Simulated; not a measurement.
# Polarisability and absorbance of two-dimensional SbAsP2 (model structure), part 2 of 2

Wanted: the polarisability per area and the absorbance of a SbAsP2 (model structure) sheet. The structure is a model built here, which may or may not match a known phase.

DFT, PBE, plane-wave PAW, default files, scalar-relativistic, independent-particle optical response without local fields.

So far: Starting point; Relaxation.

In doubt: the program warns that the response may not be converged on this k-mesh (step 5), which bears on dielectric and field responses.

### Step 3. Ground state and bands

First the ground state: is it a metal or has it a gap?

This step: DFT, PBE, plane-wave PAW, default files, scalar-relativistic, ground state.

Contents of input.yaml:

```yaml
crystal:
  lattice:
    - [4.6230876168, 0.0, 0.0]
    - [0.0, 3.6765140449, 0.0]
    - [0.0, 0.0, 28.762336557]
  atoms:
    - { symbol: Sb, position: [0.6437137123, 0.5, 0.3669777689] }
    - { symbol: As, position: [0.4637272855, 0.5, 0.2767166359] }
    - { symbol: P, position: [0.0245158047, 0.0, 0.3549551538] }
    - { symbol: P, position: [0.1227284075, 0.0, 0.2798379838] }
  periodic: [true, true, false]
kpoints:
  mp_grid: { grid: [6, 7, 1] }
  band_path:
    path:
      - [0.0, 0.0, 0.0]
      - [-0.5, 0.0, 0.0]
      - [-0.5, -0.5, 0.0]
      - [0.0, -0.5, 0.0]
      - [0.0, 0.0, 0.0]
      - [-0.5, -0.5, 0.0]
    npoints: 12
scf:
  occupations: { method: fermi_dirac, width: 0.05 }
  n_extra_bands: 8
hamiltonian:
  xc: pbe
  pseudopotentials: { kind: paw }
output:
  forces: true
  stress: true
  populations: true
  write_bands: true
  write_density: true
  write_potential: true
  elf: true
  volumetric_format: npy
```

Started as:

```console
dft run input.yaml --threads 4 --pin off --max-ram 8192MiB --backend cpu --events-out ev --progress --plain --runs-dir out
```

Numbers of over 12 decimals in the logs are rounded to 6 here.

Log:

```text
[...]
Crystal: 4 atoms, lattice volume = 488.869 Å³
Basis set: ecut = 420 eV, 9555 PW (Γ), exchange–correlation on 64×50×400 points (8 copies of the dense FFT grid, shifted against one another)
Bands: 28, of which v1, the nominal top of the filled ones, is band 20 counted from 1 (19 counted from 0)
Symmetry: 2 space group operations
[...]
k-points: 16 of 42 (time reversal used)
[...]
SCF iter   1: F=—  HF=-12851.605702 eV  |F-HF|=—  |Δ(HF+E_count)|=         —  Δρ=1.27e-3  dr2=3.92e-2  ethr=1.77e-3  ⟨swp⟩=14.1  Hψ=3448  notcnv=0  defer=6
[...]
SCF iter   9: F=-12851.603765 eV  HF=-12851.603765 eV  |F-HF|=9.01e-9  |Δ(HF+E_count)|=   3.14e-8  Δρ=4.95e-7  dr2=1.18e-9  ethr=8.60e-11  ⟨swp⟩=13.6  Hψ=3363  notcnv=0
SCF 1 converged in 9 iterations: F = -12851.603765 eV  dr2 = 1.18e-9
[...]
NSCF: frozen V_eff on 61 k-points
SCF converged after 9 iterations
an eigenvalue changed by more than its tolerance at an iteration that met the thresholds in force, so the SCF went on 1 time: the last check found none over its tolerance
Free energy (F): -12851.603765 eV
[...]
Internal energy: -12851.603711 eV  (E = F + TS)
E sigma→0 (E₀):  -12851.603738 eV
Entropy (-TS):   -0.000054 eV (-0.013 meV/atom)
Fermi energy:    -4.188115 eV
[...]
--- Forces (eV/Å), atoms counted from 1 ---
  atom   1  Sb    -0.00980628    -0.00000000     0.01452725
  atom   2  As    -0.00452023     0.00000000    -0.01566626
  atom   3  P     -0.00004058     0.00000000    -0.00981755
  atom   4  P      0.01436593    -0.00000000     0.01096241
  max |Σ_I F_I| component: 5.85e-6 eV/Å
--- 2D stress c σ (N/m, compression-positive) ---
        0.008858      -0.000000       0.000000
       -0.000000       0.018432       0.000000
        0.000000       0.000000       0.000000
  P = ½ c Tr σ = 0.0136 N/m
--- Band table (eV; the first three rows and the last of 16) ---
  k-point 0: bands = [... 16 lower, -7.7190, -6.1864, -5.7970, -4.8690, -3.8510, -3.0418, -1.8252, -1.3747, ... 4 higher]
  k-point 1: bands = [... 16 lower, -8.1949, -6.4100, -6.0561, -5.0039, -3.6732, -2.4152, -1.8493, -1.0687, ... 4 higher]
  k-point 2: bands = [... 16 lower, -7.8716, -6.6997, -6.0758, -5.3862, -3.5359, -3.0696, -2.2052, -1.7552, ... 4 higher]
  k-point 15: bands = [... 16 lower, -8.6309, -8.0474, -6.2742, -5.8269, -2.3525, -1.9711, -0.7046, -0.5009, ... 4 higher]
  the weakly bound empty levels are not read free of the cell's end (no_gap_told)
--- Löwdin populations: 4 sites ---
  site symbol       q [e]
     0     Sb     14.6683
     1     As     14.9861
     2      P      5.1549
     3      P      4.9566
  spilling = 0.005853 (of n_electrons = 40.000000)
```

Run time: 16 s. Hardware: 4 threads of Intel Xeon Platinum 8488C (Sapphire Rapids), shared host; peak memory 1.1 GiB; 60 s of CPU time.

This step gave:

```
free energy                  : -12851.6038 eV
Fermi energy                 : -4.188 eV
gap by band count            : 0.7018 eV
electrons                    : 40
symmetry operations          : 2
gap on the path              : 0.6545 eV
least direct gap on the path : 0.8687 eV
```

There is a gap, 0.65 eV on the path, so no carriers' term is needed. The cell is left with forces up to 0.02 eV/Å after its relaxation.

The electronic bands at the labelled points (eV, zero at the Fermi level; v1 is the highest filled band, c1 the lowest empty one):

```csv
point,v4,v3,v2,v1,c1,c2,c3,c4
Γ,-3.53,-2.00,-1.61,-0.68,0.34,1.15,2.36,2.81
halfway,-3.03,-1.77,-1.62,-0.82,0.83,1.23,2.17,2.33
X,-2.89,-1.74,-1.31,-0.78,0.80,1.72,2.42,2.52
halfway,-3.58,-2.60,-1.85,-1.53,1.85,2.42,2.69,3.14
S,-4.73,-4.13,-2.08,-1.58,1.81,2.08,3.72,3.77
halfway,-3.96,-3.34,-1.90,-1.75,1.20,1.73,2.40,2.85
Y,-3.12,-2.42,-2.19,-1.84,0.44,1.00,1.36,1.56
halfway,-3.81,-2.51,-1.82,-1.10,0.76,1.05,2.28,2.81
Γ,-3.53,-2.00,-1.61,-0.68,0.34,1.15,2.36,2.81
halfway,-3.51,-2.30,-1.99,-1.27,1.30,1.54,1.98,3.32
S,-4.73,-4.13,-2.08,-1.58,1.81,2.08,3.72,3.77
```

Valence density in the ca plane at fractional y = 0.500, with atoms of Sb and As within 0.2 Å of it. It is the smooth field of the valence electrons, not physical close to the nuclei.

Ten steps, logarithmic in the rise over the least value, from '0' (0 e/Å³) to '9' (23 e/Å³), each cell a mean:
```
00000000000000000000000000011110000000000000
00000000000000000000000000112221000000000000
00000000000000000000000001135542100000000000
00000000000000000000122111248974200000000000
00000000000000000001345322248974200000000000
00000000000000000012589632235642100000000000
00000000000000000012599732112221100000000000
00000000000000000001366421111110000000000000
00000000000000000001122210000000000000000000
00000000000000000000011100000000000000000000
00000000000000000000000000000000000000000000
00000000000000000000000000000000000000000000
```
Atoms in or near the plane, at fractional coordinates: Sb at (0.37, 0.64), As at (0.28, 0.46).

ELF in the ca plane at fractional y = 0.500, with atoms of Sb and As within 0.2 Å of it. It is the smooth field of the valence electrons, not physical close to the nuclei.

Values, 7 rows by 16 columns, each cell a mean:
```
0.00 0.00 0.00 0.00 0.00 0.00 0.01 0.04 0.04 0.18 0.29 0.29 0.17 0.03 0.00 0.00
0.00 0.00 0.00 0.00 0.00 0.02 0.25 0.54 0.39 0.31 0.17 0.44 0.61 0.19 0.01 0.00
0.00 0.00 0.00 0.00 0.01 0.17 0.75 0.81 0.65 0.49 0.04 0.41 0.81 0.33 0.02 0.00
0.00 0.00 0.00 0.00 0.01 0.20 0.75 0.58 0.40 0.60 0.31 0.63 0.74 0.22 0.01 0.00
0.00 0.00 0.00 0.00 0.00 0.06 0.42 0.53 0.45 0.37 0.36 0.49 0.26 0.03 0.00 0.00
0.00 0.00 0.00 0.00 0.00 0.01 0.07 0.28 0.34 0.09 0.06 0.04 0.01 0.00 0.00 0.00
0.00 0.00 0.00 0.00 0.00 0.00 0.01 0.06 0.08 0.06 0.13 0.06 0.01 0.00 0.00 0.00
```
Atoms in or near the plane, at fractional coordinates: Sb at (0.37, 0.64), As at (0.28, 0.46).

### Step 4. Spectrum

With the density converged, the vertical transitions are summed over the zone.

This step: DFT, PBE, plane-wave PAW, default files, scalar-relativistic, independent-particle optical response without local fields.

input.yaml, the sections that differ from step 3:

```yaml
kpoints:
  mp_grid: { grid: [6, 7, 1] }
scf:
  occupations: { method: fixed }
output:
  optics:
    e_range: [0, 12]
    de: 0.05
    sigma: 0.1
    nscf_kmesh: { grid: [10, 14, 1] }
    bands: { spectra_wanted_up_to: 12 }
# crystal, hamiltonian: as in step 3
```

Log:

```text
[...]
Crystal: 4 atoms, lattice volume = 488.869 Å³
Basis set: ecut = 420 eV, 9555 PW (Γ)
Bands: 24, of which v1, the nominal top of the filled ones, is band 20 counted from 1 (19 counted from 0)
Symmetry: 2 space group operations
[...]
k-points: 16 of 42 (time reversal used)
[...]
SCF iter   1: F=—  HF=-12851.606985 eV  |F-HF|=—  |Δ(HF+E_count)|=         —  Δρ=1.24e-3  dr2=3.92e-2  ethr=1.77e-3  ⟨swp⟩=7.4  Hψ=1925  notcnv=0  defer=29
[...]
SCF iter  12: F=-12851.603742 eV  HF=-12851.603742 eV  |F-HF|=4.55e-11  |Δ(HF+E_count)|=  1.27e-11  Δρ=9.80e-9  dr2=1.12e-12  ethr=1.00e-12  ⟨swp⟩=12.0  Hψ=1744  notcnv=0
SCF 1 converged in 12 iterations: F = -12851.603742 eV  dr2 = 1.12e-12
[...]
output.optics: what the bands over the 83 summed would add to eps1, eps2 and the energy-loss function is held between a lower and an upper bound (7 Lanczos steps). eps1, eps2 and their loss function (loss_summed_bands) are given on every row as the summed bands alone make them. Along an axis, on a row where the two bounds hold the loss function to about 1 % of the greater of itself and 0.5 % of |1/eps|, its cell (loss_completed) is given, with the completed eps1 and eps2 that it is formed of (a cell that is left empty reads nan in the table and null in the record). The two bounds hold it so along every axis on all 241 rows up to 12.000 eV. [rest of the remark cut]
SCF converged after 12 iterations
Free energy (F): -12851.603742 eV
[...]
Internal energy: -12851.603742 eV  (E = F + TS)
E sigma→0 (E₀):  -12851.603742 eV
Fermi energy:    -4.552725 eV
[...]
--- Band table (eV; the first three rows and the last of 16) ---
  k-point 0: bands = [... 16 lower, -7.7189, -6.1863, -5.7969, -4.8690, -3.8509, -3.0417, -1.8251, -1.3746]
  k-point 1: bands = [... 16 lower, -8.1948, -6.4099, -6.0560, -5.0038, -3.6731, -2.4151, -1.8492, -1.0686]
  k-point 2: bands = [... 16 lower, -7.8715, -6.6997, -6.0757, -5.3862, -3.5358, -3.0695, -2.2051, -1.7551]
  k-point 15: bands = [... 16 lower, -8.6308, -8.0473, -6.2741, -5.8269, -2.3524, -1.9710, -0.7045, -0.5008]
```

The job ended after 1.8 min (4 threads; peak memory 2.3 GiB; 6.9 min of CPU time).

This step gave:

```
static polarisability along x                         : 9.360 Å
onset (0.5 % absorbance, or the direct gap if higher) : 0.9733 eV
strongest absorbance peak                             : 3.587 eV
peak absorbance                                       : 20.96 %
least direct gap on the mesh                          : 0.9733 eV
bands summed                                          : 83
spectra valid up to                                   : 17.83 eV
program's estimate of the k-sum error in Im epsilon   : 0.05 %
electrons in the f-sum                                : 20.36
```

The absorbance of the free sheet has structure finer than the step of the table below, so its rows give means over 0.25 eV, whole bins alone (the curve runs from 0 to 12 eV). Peaks (eV: height): E ∥ x 1.100: 6.01, 2.200: 12.8, 3.600: 20.9; E ∥ y 2.600: 22.9, 3.850: 24.7, 4.700: 17.8.

The absorbance of the free sheet by photon energy; means over each step:

```csv
photon energy (eV),E ∥ x (%),E ∥ y (%)
0.50,3.4e-4,0
0.75,0.622,0.0129
1.00,4.57,0.335
1.25,5.45,1.69
1.50,4.08,3.62
1.75,3.94,2.90
2.00,6.88,4.83
2.25,11.3,11.1
2.50,11.7,19.2
2.75,13.0,20.3
3.00,16.8,19.7
3.25,16.5,17.7
3.50,19.0,18.8
3.75,19.8,22.3
4.00,17.9,21.8
4.25,14.1,16.2
4.50,13.2,15.1
4.75,13.3,16.4
5.00,12.4,12.6
5.25,11.2,10.3
5.50,10.1,9.80
5.75,9.23,8.43
6.00,9.09,8.00
6.25,8.02,7.97
6.50,8.34,8.30
6.75,8.19,7.09
7.00,7.58,6.40
7.25,7.20,6.51
7.50,7.52,6.84
7.75,8.87,6.70
8.00,9.32,6.61
8.25,7.84,6.14
8.50,7.19,5.71
8.75,6.84,5.29
9.00,6.77,4.68
9.25,5.54,4.12
9.50,4.74,3.76
9.75,4.66,3.43
10.00,4.33,3.34
10.25,3.89,3.01
10.50,3.56,2.90
10.75,3.74,2.88
11.00,3.79,2.58
11.25,3.67,2.35
11.50,3.70,2.41
11.75,2.96,2.04
```

The Im polarisability per area has structure finer than the step of the table below, so its rows give means over 0.25 eV, whole bins alone (the curve runs from 0 to 12 eV). Peaks (eV: height): E ∥ x 1.100: 9.14, 2.200: 10.5, 2.600: 9.74, 3.000: 11.2, 3.550: 11.8; E ∥ y 1.450: 4.75, 2.600: 18.4, 3.850: 13.8.

The Im polarisability per area by photon energy; means over each step:

```csv
photon energy (eV),E ∥ x (Å),E ∥ y (Å)
0.50,8.3e-4,0
0.75,1.19,0.0238
1.00,7.45,0.506
1.25,7.32,2.12
1.50,4.50,3.97
1.75,3.67,2.68
2.00,5.82,4.00
2.25,9.02,8.89
2.50,8.36,15.4
2.75,8.61,14.9
3.00,10.7,13.0
3.25,9.67,10.5
3.50,10.7,10.6
3.75,10.5,12.3
4.00,8.70,11.3
4.25,6.11,7.30
4.50,5.36,6.25
4.75,5.10,6.60
5.00,4.48,4.58
5.25,3.78,3.47
5.50,3.24,3.13
5.75,2.79,2.53
6.00,2.63,2.29
6.25,2.20,2.19
6.50,2.21,2.20
6.75,2.08,1.79
7.00,1.85,1.54
7.25,1.69,1.51
7.50,1.71,1.54
7.75,1.98,1.46
8.00,2.03,1.39
8.25,1.63,1.25
8.50,1.44,1.12
8.75,1.32,1.01
9.00,1.27,0.859
9.25,1.00,0.731
9.50,0.825,0.648
9.75,0.789,0.574
10.00,0.713,0.544
10.25,0.621,0.477
10.50,0.553,0.447
10.75,0.568,0.434
11.00,0.563,0.379
11.25,0.533,0.337
11.50,0.526,0.338
11.75,0.409,0.279
```

Re polarisability per area against photon energy:

```csv
photon energy (eV),E ∥ x (Å),E ∥ y (Å)
0.0,9.36,8.20
0.5,10.3,8.55
1.0,12.8,10.3
1.5,5.88,9.35
2.0,9.29,12.5
2.5,7.26,13.1
3.0,4.51,1.78
3.5,2.74,1.19
4.0,-3.67,-5.14
4.5,-2.65,-3.02
5.0,-2.79,-4.63
5.5,-2.71,-3.49
6.0,-2.34,-2.80
6.5,-1.78,-2.48
7.0,-1.79,-2.16
7.5,-1.27,-1.94
8.0,-1.66,-1.89
8.5,-1.75,-1.84
9.0,-1.68,-1.70
9.5,-1.53,-1.54
10.0,-1.43,-1.37
10.5,-1.22,-1.21
11.0,-1.14,-1.13
11.5,-1.10,-1.01
12.0,-1.02,-0.895
```

### Step 5. Static response with local fields

Perturbation theory gives the static response with local fields and the functional's kernel, and it needs no empty bands.

This step: DFT, PBE, plane-wave PAW, default files, scalar-relativistic, static field response by perturbation theory with local fields.

Changes to input.yaml since step 4:

```diff
@@ -18,8 +18,2 @@
   pseudopotentials: { kind: paw }
-output:
-  optics:
-    e_range: [0, 12]
-    de: 0.05
-    sigma: 0.1
-    nscf_kmesh: { grid: [10, 14, 1] }
-    bands: { spectra_wanted_up_to: 12 }
+dielectric: {}
```

Log:

```text
[...]
Crystal: 4 atoms, lattice volume = 488.869 Å³
Basis set: ecut = 420 eV, 9555 PW (Γ), exchange–correlation on 64×50×400 points (8 copies of the dense FFT grid, shifted against one another)
Bands: 24, of which v1, the nominal top of the filled ones, is band 20 counted from 1 (19 counted from 0)
Symmetry: 2 space group operations
k-points: 22 of 42 (irreducible under 1 space group operation, time reversal used)
[...]
SCF iter   1: F=—  HF=-12851.606905 eV  |F-HF|=—  |Δ(HF+E_count)|=         —  Δρ=1.24e-3  dr2=3.93e-2  ethr=1.77e-3  ⟨swp⟩=7.4  Hψ=2642  notcnv=0  defer=41
[...]
SCF iter  10: F=-12851.603759 eV  HF=-12851.603759 eV  |F-HF|=2.09e-10  |Δ(HF+E_count)|=   6.91e-9  Δρ=1.42e-7  dr2=8.94e-11  ethr=1.00e-12  ⟨swp⟩=11.0  Hψ=3164  notcnv=0
SCF 1 converged in 10 iterations: F = -12851.603759 eV  dr2 = 8.94e-11
[...]
DFPT response loops at Γ: preconditioner auto → none (the input reference at scf.mixing.eps_inf says where Resta's filter doesn't serve); β = 0.50; Broyden in place of MSR1
── the response to a field inside a basis, on 14×16×1 k-points: an SCF that follows is theirs, and a resumed run solves both again ──
Bands: 21, of which v1, the nominal top of the filled ones, is band 20 counted from 1 (19 counted from 0)
k-points: 56 of 224 (time reversal used)
[...]
Eigensolver: Dense (56 Hₖ)
SCF iter   1: F=—  HF=-12851.598308 eV  |F-HF|=—  |Δ(HF+E_count)|=         —  Δρ=7.56e-5  dr2=5.83e-5  ethr=1.00e-1
[...]
SCF iter   5: F=-12851.598304 eV  HF=-12851.598304 eV  |F-HF|=6.22e-9  |Δ(HF+E_count)|=   2.25e-7  Δρ=2.60e-6  dr2=3.35e-8  ethr=2.19e-9
SCF 1 converged in 5 iterations: F = -12851.598304 eV  dr2 = 3.35e-8
[...]
WARN: field response: inside a basis, on 14×16×1 points, no mesh in reach settles it: take ε∞, Z* and everything formed from them with what they may err, as stated (eps_inf_uncertainty, zstar_uncertainty_e), and compare with field_mesh: kpoints on a denser kpoints.mp_grid
SCF converged after 10 iterations
Free energy (F): -12851.603759 eV
[...]
Internal energy: -12851.603759 eV  (E = F + TS)
E sigma→0 (E₀):  -12851.603759 eV
Fermi energy:    -4.552779 eV
[...]
--- Band table (eV; the first three rows and the last of 22) ---
  k-point 0: bands = [... 16 lower, -7.7190, -6.1864, -5.7970, -4.8690, -3.8510, -3.0418, -1.8252, -1.3747]
  k-point 1: bands = [... 16 lower, -8.1949, -6.4100, -6.0561, -5.0039, -3.6732, -2.4151, -1.8492, -1.0687]
  k-point 2: bands = [... 16 lower, -7.8715, -6.6997, -6.0757, -5.3862, -3.5359, -3.0696, -2.2051, -1.7552]
  k-point 21: bands = [... 16 lower, -8.6308, -8.0474, -6.2742, -5.8269, -2.3525, -1.9710, -0.7045, -0.5008]
--- Dielectric response (ions clamped): 3 representative field directions + reference, inside a basis on a mesh of 224 k-points (Σ response iterations 21) ---
  ε∞ (high-frequency dielectric tensor):
        4.693020    -0.000000     0.006076
       -0.000000     4.362741     0.000000
        0.006076     0.000000     1.179859
  α∞ (the layer's polarisability for a field applied outside it; Å, Gaussian; ε∞ is over the cell's 28.762 Å):
        8.452710    -0.000000     0.013906
       -0.000000     7.696755     0.000000
        0.013906     0.000000     0.411667
  Born effective charges Z* (e; rows j = field, columns β = displacement):
    site 0:
         1.21615   -0.00000   -0.72309
        -0.00000    1.60315    0.00000
        -0.02882    0.00000    0.04239
    site 1:
         0.16966    0.00000    0.07490
        -0.00000   -0.20360   -0.00000
        -0.00999    0.00000   -0.01192
    site 2:
        -0.71824    0.00000    0.43853
         0.00000   -1.10670    0.00000
         0.00916   -0.00000   -0.04645
    site 3:
        -0.66757    0.00000    0.20966
         0.00000   -0.29284    0.00000
         0.02964   -0.00000    0.01598
  Z* charge neutrality: 3.620e-3 e pre-enforcement
  solved inside a basis spanned on kpoints, on 14×16×1 k-points, which do not settle them: ε∞ is read to err by 2.9e-2, Z* by 2.0e-2 e (field_mesh: kpoints solves on kpoints); Z* is corrected for what the basis lacks
```

The job ended after 92 s (4 threads; peak memory 2 GiB; 5.8 min of CPU time).

Read-outs, printed or worked out from the files:

- static polarisability along x: 8.453 Å

Polarisability per area with local fields (Å):

```
8.45 0.00 0.01
0.00 7.70 0.00
0.01 0.00 0.41
```

Diagonal elements. Born, by row:

```csv
atom,Z*xx (e),Z*yy (e),Z*zz (e)
Sb1,1.216,1.603,0.042
As2,0.17,-0.204,-0.012
P3,-0.718,-1.107,-0.046
P4,-0.668,-0.293,0.016
```

The principal values of the polarisability per area with local fields are 0.41, 7.70 and 8.45 Å.

### Step 6. Results

```
gap on the path                                                   : 0.655 eV
least direct gap on the path                                      : 0.869 eV
static polarisability along x                                     : 9.36 Å
onset (0.5 % absorbance, or the direct gap if higher)             : 0.973 eV
strongest absorbance peak                                         : 3.59 eV
peak absorbance                                                   : 21.0 %
static polarisability along x (static response with local fields) : 8.45 Å
```

At this level (PBE, independent particles) the SbAsP2 sheet has a static in-plane polarisability of 9.36 Å (8.45 Å with local fields) and absorbs 12.4 % of green light at normal incidence (E ∥ x). The gap is indirect (0.65 eV), so absorption without phonons can begin only at the direct gap of 0.87 eV. Lines 0.1 eV wide carry a tail of absorption under the direct gap, past the threshold already at 0.77 eV. In the base run the highest peak of the absorbance is 21.0 % of normally incident light, at 3.59 eV (E ∥ x, up to 12 eV). With local fields and the functional's kernel the static response is 8.45 against 9.36 for independent particles (-10 %). In the base spectrum excitons and phonon-assisted transitions are missing, and so are local fields; PBE gaps are as a rule too small, which pulls the onset down and the polarisability up. In the base run ε includes the program's bounded estimate of what the bands above those summed add. Spin-orbit coupling is left out although heavy atoms are present. In the base run the cell is 28.8 Å high, and the in-plane polarisability is (ε − 1) times that height over 4π; a run in another cell uses its own height.

[Logs are printed without paths, hosts, clocks, repeated set-up lines and the standing remarks that a program may print on its own settings, such as how far it seeks lower states.]

[Hosts, paths, dates, database ids (printed as entryN), source tags and the programs' standing remarks are cut or masked in the printed files.]
